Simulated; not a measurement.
# Charge state 0 of H_i (bond centre, by F) in KAsF6 (R-3), part 2 of 2

Aim: the structure, spin and electronic states of H_i (bond centre, by F) in KAsF6 (R-3) with charge 0. The model is a cell of 64 host atoms with 1 H put in.

Plane-wave PAW DFT, PBEsol and LDA; relaxation and single points of a defect supercell.

So far: Set-up; Relaxation, PBEsol.

### Step 2. Relaxation, PBEsol (continued)

Level of this step: plane-wave PAW DFT, PBEsol; relaxation of all atoms of a defect supercell.

Step by step (22 of 23):

| step | energy less that of the first step (eV) | largest force component (eV/Å) |
| --- | --- | --- |
| 1 | 0.0000 | 46.3873 |
| 2 | -10.9773 | 18.8673 |
| 3 | -15.4363 | 6.2773 |
| 4 | -17.0058 | 2.5889 |
| 5 | -17.5713 | 1.9017 |
| 6 | -17.8020 | 0.6843 |
| 7 | -17.8587 | 0.5033 |
| 8 | -17.8745 | 1.0279 |
| 9 | -17.8958 | 0.3181 |
| 10 | -17.9438 | 0.4749 |
| 11 | -17.9840 | 1.1250 |
| 13 | -18.1517 | 0.9217 |
| 14 | -18.2185 | 0.4169 |
| 15 | -18.2464 | 0.2073 |
| 16 | -18.2825 | 0.1467 |
| 17 | -18.2934 | 0.2254 |
| 18 | -18.2968 | 0.3079 |
| 19 | -18.3006 | 0.0838 |
| 20 | -18.2725 | 0.4176 |
| 21 | -18.3020 | 0.0228 |
| 22 | -18.3024 | 0.0353 |
| 23 | -18.3025 | 0.0170 |

Relaxation step 20 was tried and not accepted.

The atoms that moved most (Å, from the sites as typed, ahead of the random displacement, the mean shift of all atoms taken out):

| atom | dx | dy | dz | length |
| --- | --- | --- | --- | --- |
| H65 | 0.531 | -1.801 | 0.756 | 2.024 |
| F14 | 0.104 | -0.827 | 0.386 | 0.919 |
| K9 | -0.124 | -0.384 | -0.223 | 0.461 |
| F32 | -0.085 | 0.287 | 0.222 | 0.373 |
| F52 | -0.026 | 0.329 | -0.152 | 0.364 |
| F43 | 0.027 | 0.251 | 0.160 | 0.299 |
| F7 | -0.147 | 0.032 | 0.211 | 0.259 |
| F45 | 0.001 | 0.237 | 0.095 | 0.255 |

The largest force component ends at 0.0170 eV/Å, within the tolerance of 0.02 eV/Å. The energy fell by 18.30 eV, counted from the randomly displaced start.

Neighbours of H65 at the end:

| atom | distance (Å) |
| --- | --- |
| F14 | 0.974 |
| F45 | 1.501 |
| F31 | 2.489 |
| F43 | 2.539 |
| F16 | 2.718 |
| As58 | 2.805 |
| F32 | 2.836 |
| K9 | 2.836 |
| As50 | 2.837 |

Among the bonds that opened: F14–As58 1.75 to 2.56 Å.

### Step 3. Levels and charges at this geometry

The relaxed structure is kept and the sampling changed to a 2×2×2 shifted mesh. This run also reports how far each state near the gap is spread, and the spin density at the nuclei.

The sampling is now a 2×2×2 shifted mesh.

Input file q0_M1.point/input.yaml:

```yaml
crystal:
  checkpoint: "../q0_M1.relax.run"
  host: checkpoint
basis:
  ecutwfc: 420
  xc_grid: 2
hamiltonian:
  xc: pbesol
kpoints:
  mp_grid: { grid: [2, 2, 2], shift: [0.5, 0.5, 0.5] }
magnetization:
  spin_polarized: true
  initial_magnetization: 1
  spin_locking: { lock_magnetization: hard }
scf:
  occupations: { method: fermi_dirac, width: 0.01 }
  max_iter: 100
output:
  forces: true
  eigenvalues: true
  charged_corrections:
    epsilon: [1.98, 1.98, 2.03]
    static_epsilon: [8.0, 8.0, 5.61]
    defect_position: [0.442025, 0.430776, 0.519555]
  eigenstates: { localisation: true }
  populations: true
  efg: {}
checkpoint:
  read: "../q0_M1.relax.run"
  write: "../q0_M1.point.run"
  compress: false
  write_wavefunctions: false
  write_every: 100000
```

The run is started by

```
dft run input.yaml --threads 4 --pin off --max-ram 7536MiB --backend cpu --events-out ev --progress --plain --runs-dir out
```

Numbers of over 12 decimals in the logs are rounded to 6 here.

Log:

```text
[...]
crystal.checkpoint: the structure is that of <dir>, a `relax` run, at its step 23: its result, under pbesol at a charge of 0 e; 65 atoms read, 0 with a starting moment; crystal.structure_sha256 for this input is
[...]
Crystal: 65 atoms, lattice volume = 929.417 Å³
Basis set: ecut = 420 eV, 18215 PW (Γ), exchange–correlation on 144×144×144 points (8 copies of the dense FFT grid, shifted against one another)
Bands: 330, of which v1, the nominal top of the filled ones, is band 265 counted from 1 (264 counted from 0)
Symmetry: 1 space group operations
[...]
k-points: 4 of 8 (time reversal used)
[...]
Stability of the state it starts from, as read at its close in the collinear treatment: not read negative (Ritz values of 1 − χ₀K, real part plus size of imaginary part, from 1.0 to 1.2, by its mixing steps under no symmetry); [...]
Starting moments: Σ|m| = 1 μB on 65 of 65 sites; this step starts from the density that it was given
[...]
iter 1 solved again at ethr=4.19e-8 eV; its pass at ethr=3.10e-3 eV (dr2=2.22e-4 eV) is discarded
[...]
SCF iter   4: F=-89091.482003 eV  HF=-89091.482003 eV  |F-HF|=2.60e-8  |Δ(HF+E_count)|=   6.79e-8  Δρ=1.02e-6 (↑8.28e-7 ↓1.02e-6)  dr2=4.83e-8  dr2_m=7.57e-10  M=1.000 μB ∫|m|=1.091 μB  ethr=1.89e-11  ⟨swp⟩=9.2  Hψ=10844  notcnv=0
SCF 1 converged in 4 iterations: F = -89091.482003 eV  dr2 = 4.83e-8
[...]
SCF converged after 4 iterations
Magnetization: 1.0000 μB (265.0000 up, 264.0000 down)
Absolute magnetization: 1.0618 μB (∫|ρ↑−ρ↓|, with the PAW one-centre terms)
[...]
Per-site moments (μB) at R_I (Å): [(5.2953996993169364e-5, 1.160582), (9.032086480944609e-6, 0.720555), (0.000213289, 0.722407), [... 62 left out ...]
Free energy (F): -89091.482003 eV
[...]
Internal energy: -89091.482003 eV  (E = F + TS)
E sigma→0 (E₀):  -89091.482003 eV
Fermi energy:    4.138226 (↑ 4.918551, ↓ 2.651871) eV
[...]
--- Forces (eV/Å), atoms counted from 1 ---
  atom   1  K      0.00139451    -0.00123783    -0.00012233
  atom   2  As    -0.00059560     0.00180820    -0.00425953
  [... 8 atoms left out ...]
  atom  11  F      0.00248797    -0.00183278     0.00084856
  [... 2 atoms left out ...]
  atom  14  F      0.00074423    -0.00112138     0.00389725
  [... 8 atoms left out ...]
  atom  23  F      0.00370034    -0.00028649     0.00110702
  [... 8 atoms left out ...]
  atom  32  F      0.00631641     0.00304338    -0.00516532
  [... 4 atoms left out ...]
  atom  37  F     -0.00452985    -0.00077177     0.00226603
  [... 5 atoms left out ...]
  atom  43  F     -0.00905581     0.00295670    -0.00728916
  [... 8 atoms left out ...]
  atom  52  F      0.00132427    -0.00349319    -0.00166955
  [... 5 atoms left out ...]
  atom  58  As     0.00313798    -0.00134855     0.01003890
  [... 6 atoms left out ...]
  atom  65  H      0.00169320     0.00382763     0.00299899
  max |Σ_I F_I| component: 4.65e-5 eV/Å
--- PAW observables at the nuclei: V_zz in 10²¹ V/m², potentials from the cell's mean, atoms counted from 1 ---
  atom   1  K  V_zz =    +0.724967   η = 0.5295   by run symmetry: allowed
            electrostatic potential = -2063.701618 V   contact ρ = 34664.325671 e/Å³   contact ρ_s (e/Å³): all electrons +0.014588, valence +0.014453
  [... 18 lines on atoms farther from the defect left out ...]
  atom  11  F  V_zz =   +19.337259   η = 0.0797   by run symmetry: allowed
[...]
atom  14  F  V_zz =   +19.402113   η = 0.2991   by run symmetry: allowed
[...]
atom  23  F  V_zz =   +15.463559   η = 0.1870   by run symmetry: allowed
[...]
atom  32  F  V_zz =   +15.503963   η = 0.1276   by run symmetry: allowed
[...]
atom  37  F  V_zz =   +15.357468   η = 0.1557   by run symmetry: allowed
[...]
atom  43  F  V_zz =   +15.406128   η = 0.1460   by run symmetry: allowed
[...]
atom  52  F  V_zz =   +18.409456   η = 0.0536   by run symmetry: allowed
[...]
atom  58  As V_zz =    -3.360022   η = 0.2937   by run symmetry: allowed
[...]
atom  65  H  V_zz =    +3.012567   η = 0.0415   by run symmetry: allowed
[...]
--- Band table (eV; the first three rows and the last of 8) ---
[...]
[... further k-points left out ...]
--- Löwdin populations: 65 sites ---
  site symbol       q [e]    m [muB]
     0      K      8.1765     0.0045
     1     As     12.7720     0.0000
  [... 8 atoms left out ...]
    10      F      7.4519     0.0002
  [... 2 atoms left out ...]
    13      F      7.4346     0.0290
  [... 8 atoms left out ...]
    22      F      7.4783     0.1287
  [... 8 atoms left out ...]
    31      F      7.4858     0.1167
  [... 4 atoms left out ...]
    36      F      7.4829     0.1267
  [... 5 atoms left out ...]
    42      F      7.4823     0.1210
  [... 8 atoms left out ...]
    51      F      7.4424     0.0183
  [... 5 atoms left out ...]
    57     As     13.2259     0.4216
  [... 6 atoms left out ...]
    64      H      0.5494     0.0006
  spilling = 0.004891 (of n_electrons = 529.000000)
```

Wall time 5.3 min (4 threads of Arm Neoverse N1, shared host); peak memory 5.7 GiB; 19 min of CPU time.

In the SCF lines HF is the Harris–Foulkes energy and dr2 the Hartree energy of the density residual, in eV; the loop may stop once dr2 is under the threshold and the program's other checks hold. Hψ counts applications of the Hamiltonian.

Under PBEsol at a 2×2×2 shifted mesh the largest force component on this structure is 0.02 eV/Å.

From eigenstates.tsv, first k-point; energies on the run's zero. The participation number counts the atoms that a state is spread over, of 65; bands count from 0.

| spin | band | energy (eV) | occupation | participation | largest share on | share |
| --- | --- | --- | --- | --- | --- | --- |
| down | 258 | 0.382 | 1.00 | 23.0 | F22 | 0.08 |
| down | 259 | 0.388 | 1.00 | 18.8 | F52 | 0.11 |
| down | 260 | 0.411 | 1.00 | 14.3 | F55 | 0.12 |
| down | 261 | 0.447 | 1.00 | 16.8 | F32 | 0.14 |
| down | 262 | 0.499 | 1.00 | 17.0 | F32 | 0.12 |
| down | 263 | 0.783 | 1.00 | 4.6 | F43 | 0.26 |
| down | 264 | 4.523 | 0.00 | 5.4 | As58 | 0.33 |
| down | 265 | 6.152 | 0.00 | 11.8 | As50 | 0.21 |
| down | 266 | 6.355 | 0.00 | 28.8 | As10 | 0.09 |
| down | 267 | 6.535 | 0.00 | 16.1 | As18 | 0.17 |
| down | 268 | 6.573 | 0.00 | 24.6 | As2 | 0.09 |
| up | 259 | 0.367 | 1.00 | 20.8 | F59 | 0.09 |
| up | 260 | 0.387 | 1.00 | 22.6 | F16 | 0.08 |
| up | 261 | 0.418 | 1.00 | 12.6 | F20 | 0.13 |
| up | 262 | 0.474 | 1.00 | 17.1 | F16 | 0.11 |
| up | 263 | 0.662 | 1.00 | 5.0 | F32 | 0.25 |
| up | 264 | 3.758 | 1.00 | 5.3 | As58 | 0.33 |
| up | 265 | 6.148 | 0.00 | 11.8 | As50 | 0.21 |
| up | 266 | 6.354 | 0.00 | 28.8 | As10 | 0.09 |
| up | 267 | 6.534 | 0.00 | 16.1 | As18 | 0.17 |
| up | 268 | 6.572 | 0.00 | 24.6 | As2 | 0.09 |
| up | 269 | 6.635 | 0.00 | 27.8 | As2 | 0.09 |

Under PBEsol at the first k-point of a 2×2×2 shifted mesh, the highest filled state is spin up, spread over 5 of 65 atoms, and the lowest empty one, 0.77 eV above it, is spin down, spread over 5 of 65 atoms.

Valence electrons by atom (Löwdin), nearest atoms first, with the excess over far atoms of the same element, which can also hold differences between inequivalent host sites (the log counts sites from 0):

| atom | distance from the centre (Å) | electrons | excess |
| --- | --- | --- | --- |
| As58 | 1.09 | 13.226 | 0.453 |
| F14 | 1.54 | 7.435 | -0.019 |
| H65 | 2.03 | 0.549 | - |
| F37 | 2.06 | 7.483 | 0.029 |
| F23 | 2.06 | 7.478 | 0.025 |
| F43 | 2.17 | 7.482 | 0.029 |
| F32 | 2.19 | 7.486 | 0.032 |
| F52 | 2.83 | 7.442 | -0.011 |

The largest moments in the atoms' spheres: As58 0.14, F23 0.13, F37 0.13, F43 0.12, F32 0.12, F52 0.02 μB.

Contact couplings A = (2/3) μ0 ge μB gN μN ρs / (2S h), for each element's most abundant magnetic isotope:

| atom | isotope | distance from the centre (Å) | contact spin density (e/Å³) | A (MHz) |
| --- | --- | --- | --- | --- |
| As58 | 75As | 1.09 | 52.9 | 6019.3 |
| F23 | 19F | 2.06 | 0.735 | 458.5 |
| F37 | 19F | 2.06 | 0.721 | 449.5 |
| F32 | 19F | 2.19 | 0.622 | 387.8 |
| F43 | 19F | 2.17 | 0.615 | 383.7 |
| F14 | 19F | 1.54 | 0.438 | 273.2 |
| F52 | 19F | 2.83 | 0.166 | 103.5 |
| F61 | 19F | 5.16 | 0.0118 | 7.4 |
| F45 | 19F | 3.35 | 0.00941 | 5.9 |
| As50 | 75As | 4.57 | 0.0469 | 5.3 |

### Step 4. Single point, LDA

LDA on the same structure is run to see how far the result rests on the functional, though not on the errors that semilocal functionals share; the sampling changes too, to one point at (¼, ¼, ¼), so differences hold both changes.

The sampling is now one point at (¼, ¼, ¼).

Input file q0_M1.lda/input.yaml:

```yaml
crystal:
  checkpoint: "../q0_M1.relax.run"
  host: checkpoint
basis:
  ecutwfc: 420
  xc_grid: 2
hamiltonian:
  xc: lda
kpoints:
  mp_grid: { grid: [1, 1, 1], shift: [0.25, 0.25, 0.25] }
magnetization:
  spin_polarized: true
  initial_magnetization: 1
  spin_locking: { lock_magnetization: hard }
scf:
  occupations: { method: fermi_dirac, width: 0.01 }
  max_iter: 100
output:
  forces: true
  eigenvalues: true
  charged_corrections:
    epsilon: [1.98, 1.98, 2.03]
    static_epsilon: [8.0, 8.0, 5.61]
    defect_position: [0.442025, 0.430776, 0.519555]
checkpoint:
  write: "../q0_M1.lda.run"
  compress: false
  write_wavefunctions: false
  write_every: 100000
```

Log:

```text
[...]
Crystal: 65 atoms, lattice volume = 929.417 Å³
Basis set: ecut = 420 eV, 18215 PW (Γ), exchange–correlation on 144×144×144 points (8 copies of the dense FFT grid, shifted against one another)
Bands: 330, of which v1, the nominal top of the filled ones, is band 265 counted from 1 (264 counted from 0)
Symmetry: 1 space group operations
[...]
k-points: 1
[...]
Starting moments: Σ|m| = 1 μB on 65 of 65 sites
[...]
SCF iter   1: F=—  HF=-88328.564216 eV  |F-HF|=—  |Δ(HF+E_count)|=         —  Δρ=4.96e-2 (↑4.81e-2 ↓4.96e-2)  dr2=6.77e1  dr2_m=2.95e-1  M=1.000 μB ∫|m|=1.104 μB  β_m=0.30  ethr=3.10e-3  ⟨swp⟩=6.0  Hψ=2771  notcnv=0  defer=88
[...]
E sigma→0 (E₀):  -88295.919600 eV
Fermi energy:    3.737522 (↑ 4.560289, ↓ 2.253869) eV
[...]
--- Forces (eV/Å), atoms counted from 1 ---
  atom   1  K      0.00022917     0.02222787    -0.00674109
  atom   2  As     0.00020163    -0.00089284    -0.00510833
  [... 8 atoms left out ...]
  atom  11  F     -0.23968179     0.07644928    -0.16566348
  [... 2 atoms left out ...]
  atom  14  F     -0.05630440     0.04137811    -0.06878954
  [... 8 atoms left out ...]
  atom  23  F      0.13874861    -0.02456121     0.09827170
  [... 8 atoms left out ...]
  atom  32  F      0.11406805     0.08611471    -0.10033321
  [... 4 atoms left out ...]
  atom  37  F     -0.11480502    -0.07630146     0.10442354
  [... 5 atoms left out ...]
  atom  43  F     -0.16154697     0.03764957    -0.09637800
  [... 8 atoms left out ...]
  atom  52  F      0.03816871    -0.18467359    -0.11099326
  [... 5 atoms left out ...]
  atom  58  As    -0.02013503     0.15979160     0.10523460
  [... 6 atoms left out ...]
  atom  65  H      0.07281724    -0.06224337     0.18762767
  max |Σ_I F_I| component: 2.02e-5 eV/Å
--- Band table (eV) ---
[...]
[key lines of the parts left out:]
SCF converged after 13 iterations
Magnetization: 1.0000 μB (265.0000 up, 264.0000 down)
Free energy (F): -88295.919600 eV
```

Wall time 99 s (4 threads); peak memory 3 GiB; 6.5 min of CPU time.

Under LDA at one point at (¼, ¼, ¼) the largest force component on this structure is 0.27 eV/Å, so it isn't at rest in these settings. Filled and empty levels lie 0.59 eV apart, against 0.77 eV under PBEsol at the same k-points.

The largest moments in the atoms' spheres: As58 0.14, F23 0.13, F37 0.13, F43 0.12, F32 0.12, F52 0.03 μB.

### Step 5. What came out

| Property | Result |
| --- | --- |
| charge | 0 |
| total moment | 1.00 μB, locked in the input |
| energy gained in the first finished relaxation of this state as set up | 18.30 eV, from the start as set up |
| largest displacement from the places given at the start (PBEsol) | 2.02 Å |
| neighbours of H65 (PBEsol) | F 0.97, F 1.50, F 2.49, F 2.54, F 2.72, As 2.80, F 2.84, K 2.84, As 2.84 Å |
| highest filled state at the first k-point | spin up, spread over 5 of 65 atoms |
| lowest empty state at the first k-point | 0.77 eV above it, spin down, spread over 5 of 65 atoms |
| largest moment in an atom's sphere | 0.14 μB on As58; 2 others come within a tenth of that |
| largest contact hyperfine coupling | 6019 MHz (75As, As58) |
| largest moment in an atom's sphere | 0.14 μB on As58; 2 others come within a tenth of that |

In words: At charge 0 the cell relaxes by 18.30 eV from its start (a figure that depends in part on that start) in its first finished relaxation; after the last one (PBEsol) atoms stand up to 2.02 Å from the places given at the start; at the first k-point the highest filled state is spread over 5 of 65 atoms and the lowest empty one lies 0.77 eV above it. The energy fell by 18.303 eV from the randomly displaced start; against the sites as typed, H65 ends farthest off, by 2.02 Å, once the mean shift is taken out. H65 ends 2.03 Å from where it was put, so the defect's name tells the start alone. Limits: PBEsol makes the gap too small and tends to spread out bound carriers.

[Logs are printed without paths, hosts, clocks, repeated set-up lines and the standing remarks that a program may print on its own settings, such as how far it seeks lower states.]

[Hosts, paths, dates, database ids (printed as entryN), source tags and the programs' standing remarks are cut or masked in the printed files.]

[A defect's name tells the site on which it was built; relaxed atoms can leave that site.]

[For some hosts the program warned that the k-mesh of the response run may be too coarse for force constants and the static dielectric constant; such warnings are not shown here.]
